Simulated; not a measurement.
# Gd2BiO2: parallel and opposed starts

A self-consistent run ends on one state, which hangs on the start. Several orders of Gd2BiO2 are therefore started and their energies compared.

Program: an electronic-structure code. Level of theory: PBEsol with U = 6 eV on Gd f; plane-wave spin-polarised DFT, collinear, default PAW files, self-consistent single point. Results are calculated unless marked as measured.

Most raw output is cut from this account.

In doubt: couplings from runs with rigid moments are approximate, which bears on exchange couplings and what follows from them.

### 1. The structure

It takes space group I4/mmm (No. 139, tetragonal). Conventional cell: a = 3.912 Å, b = 3.912 Å, c = 13.630 Å, α = 90.00°, β = 90.00°, γ = 90.00°. Nearest to Gd lie 4 O at 2.26 Å. Bi has 8 Gd at 3.58 Å nearest. O has 4 Gd at 2.26 Å nearest. Farther neighbours and most contacts between anions are not listed.

### 2. Order 1, typed as ferro ++

The first start has every moment pointing the same way.

input.yaml reads:

```yaml
crystal:
  lattice:
    - [-1.95599604, 1.95599604, 6.81515531]
    - [1.95599604, -1.95599604, 6.81515531]
    - [1.95599604, 1.95599604, -6.81515531]
  atoms:
    - { symbol: Gd, position: [0.66636983, 0.66636983, 0.0], spin: 7.0 }
    - { symbol: Gd, position: [0.33363017, 0.33363017, 0.0], spin: 7.0 }
    - { symbol: Bi, position: [0.0, 0.0, 0.0] }
    - { symbol: O, position: [0.75, 0.25, 0.5] }
    - { symbol: O, position: [0.25, 0.75, 0.5] }
magnetization:
  spin_polarized: true
kpoints:
  mp_grid: { grid: [10, 10, 10] }
hamiltonian:
  xc: pbesol
  hubbard:
    sites: [{ species: Gd, l: f, u_eff: 6.0 }]
    projectors: ortho-atomic
scf:
  occupations: { method: fermi_dirac, width: 0.05 }
  lower_state_search: "off"
checkpoint:
  write: ground.run
  compress: false
  write_wavefunctions: false
  write_every: 100000
```

Run with:

```console
$ dft run input.yaml --threads 4 --pin off --max-ram 8192MiB --backend cpu --events-out ev --progress --plain --runs-dir out
```

The job ended after 35 s (4 threads of Arm Neoverse V1, shared host; peak memory 1.1 GiB; 2.2 min of CPU time).

Site moment by atom:

```
atom  site moment (μB)
 Gd1              6.84
 Gd2              6.84
 Bi3             -0.03
  O4             -0.04
  O5             -0.04
```

The run ends ferromagnetic, with moments up to 6.84 μB.

### 3. Start 2: antiferro +−

Now an order with opposed moments, at the same cutoff and smearing.

input.yaml, as its differences from that of step 2:

```diff
@@ -7,3 +7,3 @@
     - { symbol: Gd, position: [0.66636983, 0.66636983, 0.0], spin: 7.0 }
-    - { symbol: Gd, position: [0.33363017, 0.33363017, 0.0], spin: 7.0 }
+    - { symbol: Gd, position: [0.33363017, 0.33363017, 0.0], spin: -7.0 }
     - { symbol: Bi, position: [0.0, 0.0, 0.0] }
@@ -28 +28,6 @@
   write_every: 100000
+output:
+  write_density: true
+  write_potential: true
+  elf: true
+  volumetric_format: npy
```

The job ended after 64 s (4 threads; peak memory 1.1 GiB).

Site moment by atom:

```
atom  site moment (μB)
 Gd1              6.85
 Gd2             -6.85
 Bi3              0.00
  O4              0.00
  O5              0.00
```

The run ends antiferromagnetic, with moments up to 6.85 μB, 1.62 meV an atom below the first run in free energy.

Spin density in the ac plane of the conventional cell at fractional y = 0.000, with atoms of Gd and Bi and O within 0.2 Å of it.

Values in e/Å³, 24 rows by 14 columns, each cell a mean:
```
  0   0   0   0   0   0   0   0   0   0   0   0   0   0
  0   0   0   0   0   0   0   0   0   0   0   0   0   0
  0   0   0   0   0   0   0   0   0   0   0   0   0   0
  0   0   0   0   0   0   0   0   0   0   0   0   0   0
  0   0   0   0   0   0   0   0   0   0   0   0   0   0
  0   0   0   0   0   0   0   0   0   0   0   0   0   0
  1   1   0   0   0   0   0   0   0   0   0   0   0   1
 11   6   2   0   0   0   0   0   0   0   0   1   3   9
  8   4   1   0   0   0   0   0   0   0   0   0   2   6
  0   0   0   0   0   0   0   0   0   0   0   0   0   0
  0   0   0   0   0   0   0   0   0   0   0   0   0   0
  0   0   0   0   0   0   0   0   0   0   0   0   0   0
  0   0   0   0   0   0   0   0   0   0   0   0   0   0
  0   0   0   0   0   0   0   0   0   0   0   0   0   0
 -1  -1   0   0   0   0   0   0   0   0   0   0   0  -1
-11  -6  -2   0   0   0   0   0   0   0   0  -1  -3  -9
 -8  -4  -1   0   0   0   0   0   0   0   0   0  -2  -6
  0   0   0   0   0   0   0   0   0   0   0   0   0   0
  0   0   0   0   0   0   0   0   0   0   0   0   0   0
  0   0   0   0   0   0   0   0   0   0   0   0   0   0
  0   0   0   0   0   0   0   0   0   0   0   0   0   0
  0   0   0   0   0   0   0   0   0   0   0   0   0   0
  0   0   0   0   0   0   0   0   0   0   0   0   0   0
  0   0   0   0   0   0   0   0   0   0   0   0   0   0
```
Columns run along a (3.9 Å), rows up along c (13.6 Å), edges of the conventional cell, whose origin can differ from the input's. Atoms in or near the plane, at fractional coordinates: Gd at (0.00, 0.67), Gd at (0.00, 0.33), Bi at (0.00, 0.00), O at (0.50, 0.75), O at (0.50, 0.25).

Valence density in the ac plane of the conventional cell at fractional y = 0.000, with atoms of Gd and Bi and O within 0.2 Å of it. It is the smooth field of the valence electrons, not physical close to the nuclei.

Ten even steps from '0' (0 e/Å³) to '9' (11 e/Å³), each cell a mean:
```
54200000000124
10000000000000
00000000000000
00000000000000
00000000000000
00000245310000
21000134210012
97300000000148
75200000000137
10000000000001
00000000000000
00000000000000
00000000000000
00000000000000
21000000000012
97300000000158
75200000000136
10000245310000
00000133210000
00000000000000
00000000000000
00000000000000
11000000000011
64200000000135
```
Columns run along a (3.9 Å), rows up along c (13.6 Å), edges of the conventional cell, whose origin can differ from the input's. Atoms in or near the plane, at fractional coordinates: Gd at (0.00, 0.67), Gd at (0.00, 0.33), Bi at (0.00, 0.00), O at (0.50, 0.75), O at (0.50, 0.25).

ELF in the ac plane of the conventional cell at fractional y = 0.000, with atoms of Gd and Bi and O within 0.2 Å of it. It is the smooth field of the valence electrons, not physical close to the nuclei.

Values, 24 rows by 14 columns, each cell a mean:
```
0.17 0.22 0.36 0.43 0.42 0.39 0.30 0.27 0.34 0.41 0.43 0.42 0.30 0.18
0.44 0.46 0.49 0.51 0.49 0.39 0.28 0.24 0.32 0.44 0.51 0.50 0.48 0.45
0.57 0.55 0.52 0.44 0.31 0.20 0.13 0.12 0.15 0.24 0.36 0.47 0.54 0.56
0.25 0.22 0.17 0.13 0.13 0.18 0.22 0.23 0.20 0.16 0.13 0.14 0.19 0.24
0.04 0.04 0.08 0.23 0.46 0.62 0.70 0.71 0.67 0.57 0.37 0.15 0.06 0.04
0.15 0.12 0.12 0.35 0.70 0.79 0.66 0.54 0.73 0.79 0.58 0.21 0.10 0.13
0.72 0.63 0.43 0.27 0.51 0.75 0.72 0.66 0.75 0.68 0.35 0.30 0.52 0.68
0.51 0.74 0.78 0.51 0.23 0.34 0.54 0.59 0.47 0.26 0.30 0.66 0.80 0.66
0.63 0.77 0.79 0.57 0.19 0.08 0.11 0.13 0.09 0.09 0.33 0.69 0.80 0.71
0.56 0.51 0.39 0.21 0.10 0.10 0.14 0.15 0.12 0.09 0.13 0.29 0.45 0.54
0.09 0.09 0.10 0.12 0.18 0.23 0.25 0.25 0.24 0.21 0.15 0.11 0.09 0.09
0.13 0.15 0.18 0.22 0.25 0.26 0.26 0.26 0.26 0.26 0.24 0.21 0.17 0.14
0.10 0.12 0.16 0.20 0.24 0.26 0.26 0.26 0.26 0.26 0.23 0.18 0.14 0.11
0.17 0.15 0.12 0.11 0.14 0.19 0.23 0.23 0.22 0.17 0.12 0.11 0.13 0.16
0.69 0.66 0.55 0.32 0.12 0.08 0.10 0.11 0.09 0.08 0.18 0.43 0.61 0.68
0.50 0.74 0.81 0.60 0.20 0.11 0.19 0.23 0.15 0.11 0.36 0.73 0.81 0.64
0.66 0.77 0.73 0.42 0.26 0.49 0.67 0.71 0.62 0.39 0.27 0.58 0.77 0.73
0.56 0.46 0.29 0.26 0.61 0.78 0.66 0.55 0.73 0.75 0.45 0.23 0.36 0.52
0.06 0.06 0.10 0.36 0.68 0.78 0.72 0.66 0.76 0.77 0.57 0.22 0.07 0.06
0.06 0.06 0.08 0.17 0.34 0.48 0.57 0.60 0.54 0.43 0.26 0.12 0.07 0.06
0.38 0.34 0.27 0.19 0.14 0.13 0.14 0.14 0.13 0.13 0.15 0.22 0.30 0.36
0.56 0.56 0.55 0.51 0.39 0.27 0.18 0.15 0.21 0.31 0.45 0.53 0.56 0.56
0.36 0.40 0.45 0.48 0.48 0.40 0.30 0.26 0.34 0.44 0.48 0.47 0.43 0.38
0.19 0.16 0.32 0.42 0.41 0.38 0.30 0.27 0.33 0.40 0.42 0.40 0.25 0.13
```
Columns run along a (3.9 Å), rows up along c (13.6 Å), edges of the conventional cell, whose origin can differ from the input's. Atoms in or near the plane, at fractional coordinates: Gd at (0.00, 0.67), Gd at (0.00, 0.33), Bi at (0.00, 0.00), O at (0.50, 0.75), O at (0.50, 0.25).

### 4. Start 3: antiferro q=(1/2,1/2,1/2) +−−+

Wavevectors q are in fractions of the reciprocal vectors of the first cell as typed.

The cell is doubled to 10 atoms to hold this order.

input.yaml, the sections that differ from step 3:

```yaml
crystal:
  lattice:
    - [-3.91199208, 3.91199208, 13.63031062]
    - [0.0, 0.0, 13.63031062]
    - [0.0, 3.91199208, 0.0]
  atoms:
    - { symbol: Gd, position: [0.0, 0.66636983, 0.0], spin: 7.0 }
    - { symbol: Gd, position: [0.5, 0.66636983, 0.0], spin: -7.0 }
    - { symbol: Gd, position: [0.0, 0.33363017, 0.0], spin: -7.0 }
    - { symbol: Gd, position: [0.5, 0.33363017, 0.0], spin: 7.0 }
    - { symbol: Bi, position: [0.0, 0.0, 0.0] }
    - { symbol: Bi, position: [0.5, 0.0, 0.0] }
    - { symbol: O, position: [0.0, 0.25, 0.5] }
    - { symbol: O, position: [0.5, 0.25, 0.5] }
    - { symbol: O, position: [0.5, 0.75, 0.5] }
    - { symbol: O, position: [0.0, 0.75, 0.5] }
kpoints:
  mp_grid: { grid: [5, 10, 10] }
# magnetization, hamiltonian, scf, checkpoint: as in step 3
# output: removed
```

Run time: 55 s. Hardware: 4 threads; peak memory 2.3 GiB.

Site moment by atom:

```
atom  site moment (μB)
 Gd1              6.85
 Gd2             -6.85
 Gd3             -6.85
 Gd4              6.85
 Bi5              0.00
 Bi6              0.00
  O7              0.04
  O8             -0.04
  O9              0.04
 O10             -0.04
```

The run ends antiferromagnetic, with moments up to 6.85 μB, 0.563 meV an atom below the first run in free energy.

### 5. Order 4, typed as antiferro q=(0,1/2,0) +−+−

The density is converged from the given moments; the state reached depends on that start.

The cell is doubled to 10 atoms to hold this order.

This run holds the same structure in another cell (a 14.710 → 7.355 Å, b 13.630 → 14.710 Å, c 3.912 → 7.355 Å, α 90.0 → 149.2°, β 74.6 → 149.2°, γ 22.1 → 44.2°).

input.yaml, the sections that differ from step 4:

```yaml
crystal:
  lattice:
    - [-1.95599604, 1.95599604, 6.81515531]
    - [3.91199208, -3.91199208, 13.63031062]
    - [1.95599604, 1.95599604, -6.81515531]
  atoms:
    - { symbol: Gd, position: [0.66636983, 0.333184915, 0.0], spin: 7.0 }
    - { symbol: Gd, position: [0.66636983, 0.833184915, 0.0], spin: -7.0 }
    - { symbol: Gd, position: [0.33363017, 0.166815085, 0.0], spin: 7.0 }
    - { symbol: Gd, position: [0.33363017, 0.666815085, 0.0], spin: -7.0 }
    - { symbol: Bi, position: [0.0, 0.0, 0.0] }
    - { symbol: Bi, position: [0.0, 0.5, 0.0] }
    - { symbol: O, position: [0.75, 0.125, 0.5] }
    - { symbol: O, position: [0.75, 0.625, 0.5] }
    - { symbol: O, position: [0.25, 0.375, 0.5] }
    - { symbol: O, position: [0.25, 0.875, 0.5] }
kpoints:
  mp_grid: { grid: [10, 5, 10] }
# magnetization, hamiltonian, scf, checkpoint: as in step 4
```

Wall time 1.9 min (4 threads); peak memory 3.9 GiB; 7.5 min of CPU time.

The run ends antiferromagnetic, with moments up to 6.85 μB, 1.31 meV an atom below the first run in free energy.

### 6. Run 5 (antiferro q=(0,0,1/2) +−−+)

A self-consistent run from these starting moments shows which magnetic state they lead to.

This order needs a doubled cell of 10 atoms.

This run holds the same structure in another cell (b 14.710 → 7.355 Å, c 7.355 → 14.710 Å).

input.yaml, the sections that differ from step 5:

```yaml
crystal:
  lattice:
    - [-1.95599604, 1.95599604, 6.81515531]
    - [1.95599604, -1.95599604, 6.81515531]
    - [3.91199208, 3.91199208, -13.63031062]
  atoms:
    - { symbol: Gd, position: [0.66636983, 0.66636983, 0.0], spin: 7.0 }
    - { symbol: Gd, position: [0.66636983, 0.66636983, 0.5], spin: -7.0 }
    - { symbol: Gd, position: [0.33363017, 0.33363017, 0.0], spin: -7.0 }
    - { symbol: Gd, position: [0.33363017, 0.33363017, 0.5], spin: 7.0 }
    - { symbol: Bi, position: [0.0, 0.0, 0.0] }
    - { symbol: Bi, position: [0.0, 0.0, 0.5] }
    - { symbol: O, position: [0.75, 0.25, 0.25] }
    - { symbol: O, position: [0.75, 0.25, 0.75] }
    - { symbol: O, position: [0.25, 0.75, 0.25] }
    - { symbol: O, position: [0.25, 0.75, 0.75] }
kpoints:
  mp_grid: { grid: [10, 10, 5] }
# magnetization, hamiltonian, scf, checkpoint: as in step 5
```

The job ended after 72 s (4 threads; peak memory 2.8 GiB; 4.7 min of CPU time).

The run ends antiferromagnetic, with moments up to 6.85 μB, 1.77 meV an atom below the first run in free energy.

### 7. Energies of the orders

Lowest of the starts tried; no proof of the ground state. Ranking, by row:

```
                   typed order        final state  order kept  energy over the lowest (meV an atom)  energy (meV a magnetic atom)  largest moment (μB)  net moment (μB a cell)  atoms
    antiferro q=(0,0,1/2) +--+  antiferromagnetic         yes                                     0                             0                6.847                       0     10
                  antiferro +-  antiferromagnetic         yes                                 0.156                         0.389                6.848                       0      5
    antiferro q=(0,1/2,0) +-+-  antiferromagnetic         yes                                 0.462                         1.155                6.847                       0     10
antiferro q=(1/2,1/2,1/2) +--+  antiferromagnetic         yes                                 1.208                         3.019                6.847                       0     10
                      ferro ++      ferromagnetic         yes                                 1.771                         4.427                6.843                   14.01      5
```

### 8. Do the couplings give these energies?

Couplings from a run on the lowest state (rigid moments), the nearest shells, then any above a tenth of the largest J:

```
 pair  distance (Å)  mean J (meV)  range within the shell (meV)
Gd–Gd          3.58        -0.336                             0
Gd–Gd          3.91        -0.200                             0
Gd–Gd          4.54        -0.101                             0
Gd–Gd          5.53        0.0164                             0
Gd–Gd          5.99        0.0173                             0
Gd–Gd          6.59      -0.00175                             0
Gd–Gd          7.15        -0.167                             0
Gd–Gd          7.36       0.00518                             0
```

With E = −Σ J e·e over ordered pairs, summed pair by pair out to 10.65 Å, the orders cost (meV a magnetic atom):

```
                   typed order  self-consistent  from the couplings
    antiferro q=(0,0,1/2) +--+              0.0                 0.0
                  antiferro +-              0.4                 0.4
    antiferro q=(0,1/2,0) +-+-              1.2                 1.3
antiferro q=(1/2,1/2,1/2) +--+              3.0                 3.1
                      ferro ++              4.4                 4.6
```

### 9. Summary of results

```json
{
  "lowest state found": "antiferromagnetic (typed antiferro q=(0,0,1/2) +−−+)",
  "largest site moment in that state": "6.85 μB",
  "net moment a cell in that state": "0 μB",
  "next state": "antiferromagnetic, 0.389 meV a magnetic atom higher"
}
```

In words: Of the runs that finished, the antiferromagnetic state from the start «antiferro q=(0,0,1/2) +−−+» lies lowest, with moments up to 6.85 μB, 0.39 meV a magnetic atom below the next, another antiferromagnetic state. The two lowest states lie so close that the mesh, the functional or spin–orbit coupling could swap them. The moments on Gd change by no more than 1 % between the orders, so they keep their size. The couplings rank the orders as the self-consistent runs do; the largest miss is 0.124 meV, on an order at 3.02 meV.

To bear in mind: Only free energies at a smearing of 0.05 eV are compared; with states at the Fermi level the differences shift at zero width. Only 5 distinct collinear end states were compared; further patterns, canted and longer-period orders are not in the ranking. The cell is a computed entry of a database, at its computed volume; whether it is the phase that this substance takes at low temperature was not checked, so the results belong to this structure alone. The program's own search for lower states was off in the run that this rests on. The 4f shell is half filled, so it carries no orbital moment to first order.

[Logs and program files are shortened in this print: banners, set-up blocks, solver, clock and traceback lines can be left out without a mark of their own.]

[Logs are printed without paths, hosts, clocks, repeated set-up lines and the standing remarks that a program may print on its own settings, such as how far it seeks lower states.]

[Hosts, paths, dates, database ids (printed as entryN), source tags and the programs' standing remarks are cut or masked in the printed files.]

[Where a cell is said to come from a database of computed structures, the database is the Materials Project.]
